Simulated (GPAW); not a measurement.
# Cost against accuracy in the optics of BaF2 (Frankdicksonite), part 2 of 2

Aim: to see which settings the spectrum of BaF2 (Frankdicksonite) depends on, and what each costs.

GPAW 26.7.0; DFT, PBE, plane-wave PAW (GPAW data sets), scalar-relativistic, RPA, optical limit.

So far, electronic dielectric constant ε∞, mean over x, y and z (by symmetry where fewer were run): step 3 (dielectric function, RPA) 2.25.

## 7. Scissors of 1 eV

A scissors shift moves all empty bands up rigidly, as a cheap stand-in for the quasiparticle correction.

Input file df.py:

```python
from gpaw.response.df import DielectricFunction

df = DielectricFunction('full.gpw', frequencies={'type': 'nonlinear', 'domega0': 0.03, 'omega2': 8},
                        ecut=70,
                        eta=0.12,
                        nbands=46,
                        eshift=1,
                        txt='df.txt')
for direction in ['x']:
    df.get_dielectric_function(xc='RPA', direction=direction, filename=f'df_{direction}.csv')
```

Run with:

```console
> OMP_NUM_THREADS=1 python df.py
```

Numbers of over 12 decimals in the logs are rounded to 6 here.

Output:

```text
Using integrator: PointIntegrator
NonLinearFrequencyDescriptor(from 0.000 to 62.602 eV, 493 points)
Nonperiodic BCs:  [False False False]
Using integrator: PointIntegrator
NonLinearFrequencyDescriptor(from 0.000 to 62.602 eV, 493 points)
Nonperiodic BCs:  [False False False]

Calculating chi0 body with:
    Ground state adapter containing:
    Number of spins: 1
    Number of kpoints: 729
    Number of irreducible kpoints: 35
    Number of completely occupied states: 12
    Number of partially occupied states: 12

    Linear response parametrization:
    q_c: [0.0, 0.0, 0.0]
[...]
Calculating chi0 optical extensions with:
    Ground state adapter containing:
    Number of spins: 1
    Number of kpoints: 729
    Number of irreducible kpoints: 35
    Number of completely occupied states: 12
    Number of partially occupied states: 12

    Linear response parametrization:
    Number of frequency points: 493
    Planewave cutoff: 70.0
    Number of bands: 46
    Number of planewaves: 65
    Broadening (eta): 0.12
Integrating chi0 head and wings.

Symmetries of q_c:
    Direct symmetries (Uq -> q): 48
    Indirect symmetries (TUq -> q): 0
In total 48 allowed symmetries.

35 groups of equivalent kpoints. 95.198903% reduction.

Integral kind: spectral function wings
```

Wall time 13 s (1 thread of Arm Neoverse V1, shared host); peak memory 0.32 GiB.

Read-outs, printed or worked out from the files:

| Quantity | Value |
| --- | --- |
| electronic dielectric constant ε∞, mean over x, y and z (by symmetry where fewer were run) | 2.166 |
| main peak of Im epsilon, first axis | 10.78 eV |

The Im ε has structure finer than the step of the table below, so its rows give means over 0.5 eV, whole bins alone (the curve runs from 0 to 14.0 eV). Peaks (eV: height): base run 9.82: 3.82, 11.87: 2.48; scissors of 1 eV 10.81: 3.83, 12.92: 2.45.

The runs together. Im ε against photon energy; means over each step:

```tsv
photon energy (eV)	base run	scissors of 1 eV
0.5	0.00100	7.7e-4
1.0	0.00204	0.00155
1.5	0.00313	0.00237
2.0	0.00432	0.00325
2.5	0.00567	0.00422
3.0	0.00722	0.00530
3.5	0.00908	0.00655
4.0	0.0114	0.00802
4.5	0.0144	0.00980
5.0	0.0184	0.0120
5.5	0.0244	0.0150
6.0	0.0345	0.0190
6.5	0.0602	0.0249
7.0	0.222	0.0350
7.5	0.452	0.0608
8.0	0.788	0.222
8.5	1.01	0.454
9.0	1.60	0.789
9.5	3.13	1.01
10.0	3.35	1.61
10.5	3.03	3.13
11.0	2.05	3.35
11.5	1.63	3.04
12.0	2.19	2.06
12.5	1.34	1.63
13.0	0.599	2.20
13.5	0.376	1.34
```

ε∞ goes from 2.25 to 2.17 and the main peak goes from 9.80 to 10.8 eV, at about the same cost with the bands' step included (this step alone took 13 s, against 13 s).

## 8. Scissors of 1.5 eV

df.py, as its differences from that of step 7:

```diff
@@ -6,3 +6,3 @@
                         nbands=46,
-                        eshift=1,
+                        eshift=1.5,
                         txt='df.txt')
```

Run with:

```console
> OMP_NUM_THREADS=1 python df.py
```

Output:

```text
Using integrator: PointIntegrator
NonLinearFrequencyDescriptor(from 0.000 to 62.602 eV, 493 points)
Nonperiodic BCs:  [False False False]
Using integrator: PointIntegrator
NonLinearFrequencyDescriptor(from 0.000 to 62.602 eV, 493 points)
Nonperiodic BCs:  [False False False]

Calculating chi0 body with:
    Ground state adapter containing:
    Number of spins: 1
    Number of kpoints: 729
    Number of irreducible kpoints: 35
    Number of completely occupied states: 12
    Number of partially occupied states: 12

    Linear response parametrization:
    q_c: [0.0, 0.0, 0.0]
[...]
Calculating chi0 optical extensions with:
    Ground state adapter containing:
    Number of spins: 1
    Number of kpoints: 729
    Number of irreducible kpoints: 35
    Number of completely occupied states: 12
    Number of partially occupied states: 12

    Linear response parametrization:
    Number of frequency points: 493
    Planewave cutoff: 70.0
    Number of bands: 46
    Number of planewaves: 65
    Broadening (eta): 0.12
Integrating chi0 head and wings.

Symmetries of q_c:
    Direct symmetries (Uq -> q): 48
    Indirect symmetries (TUq -> q): 0
In total 48 allowed symmetries.

35 groups of equivalent kpoints. 95.198903% reduction.

Integral kind: spectral function wings
```

Run time: 13 s. Hardware: 1 thread; peak memory 0.32 GiB.

Numbers from this step:

- electronic dielectric constant ε∞, mean over x, y and z (by symmetry where fewer were run): 2.129
- main peak of Im epsilon, first axis: 11.30 eV

The Im ε has structure finer than the step of the table below, so its rows give means over 0.5 eV, whole bins alone (the curve runs from 0 to 14.0 eV). Peaks (eV: height): base run 9.82: 3.82, 11.87: 2.48; scissors of 1.5 eV 11.33: 3.82, 13.43: 2.44.

The runs together. Im ε against photon energy; means over each step:

```tsv
photon energy (eV)	base run	scissors of 1.5 eV
0.5	0.00100	6.8e-4
1.0	0.00204	0.00137
1.5	0.00313	0.00209
2.0	0.00432	0.00285
2.5	0.00567	0.00369
3.0	0.00722	0.00461
3.5	0.00908	0.00566
4.0	0.0114	0.00687
4.5	0.0144	0.00832
5.0	0.0184	0.0101
5.5	0.0244	0.0123
6.0	0.0345	0.0152
6.5	0.0602	0.0192
7.0	0.222	0.0251
7.5	0.452	0.0352
8.0	0.788	0.0611
8.5	1.01	0.222
9.0	1.60	0.455
9.5	3.13	0.789
10.0	3.35	1.01
10.5	3.03	1.61
11.0	2.05	3.13
11.5	1.63	3.36
12.0	2.19	3.03
12.5	1.34	2.06
13.0	0.599	1.64
13.5	0.376	2.19
```

ε∞ goes from 2.25 to 2.13 and the main peak goes from 9.80 to 11.3 eV, at about the same cost with the bands' step included (this step alone took 13 s, against 13 s).

## 9. Cost and result

Times include the step that made the bands; memory is that of the last step alone.

Times are for 1 thread of Arm Neoverse V1, shared host. Results by setting:

```tsv
no.	run	electronic dielectric constant ε∞, mean over x, y and z (by symmetry where fewer were run)	main peak of Im epsilon, first axis (eV)	time	memory (GiB)
1	dielectric function, RPA	2.251	9.796	1.7 min	0.32
2	scissors of 0.25 eV	2.228	10.03	1.7 min	0.32
3	scissors of 0.5 eV	2.207	10.28	1.7 min	0.32
4	scissors of 0.75 eV	2.186	10.56	1.7 min	0.32
5	scissors of 1 eV	2.166	10.78	1.7 min	0.32
6	scissors of 1.5 eV	2.129	11.30	1.7 min	0.32
```

## 10. Outcome

```yaml
electronic_dielectric_constant_eps_infinity_mean_over_x_y_and_z_by_symmetry_where_fewer_were_run_rpa: 2.25
main_peak_of_im_epsilon_first_axis: 9.80 eV
```

What this shows: ε∞ moves most in “scissors of 1.5 eV” (-5 %), “scissors of 1 eV” (-4 %) and “scissors of 0.75 eV” (-3 %). It changes by under 1 % in “scissors of 0.25 eV”. On the mesh the gap is 6.78 eV and the least direct gap 6.87 eV, so on this mesh the band edges lie at different points. Across the runs of step 9 the electronic dielectric constant ε∞, mean over x, y and z (by symmetry where fewer were run) runs from 2.13 (scissors of 1.5 eV) to 2.25 (dielectric function, RPA). Excitons and phonon-assisted transitions are missing; PBE gaps are as a rule too small, which pulls the onset down and ε∞ up. Spin-orbit coupling is left out although heavy atoms are present. The sum runs over mesh points, so small or evenly spaced maxima can still be ripples of the mesh. In this version of GPAW the matrix elements of the optical limit are incomplete, which can lower ε − 1 by up to a tenth where first-row anions or d states rule, and shift it by more in d metals.

[Machine, clock and banner lines and Python warnings are left out of the logs.]

[Logs are printed without paths, hosts, clocks, repeated set-up lines and the standing remarks that a program may print on its own settings, such as how far it seeks lower states.]

[Hosts, paths, dates, database ids (printed as entryN), source tags and the programs' standing remarks are cut or masked in the printed files.]
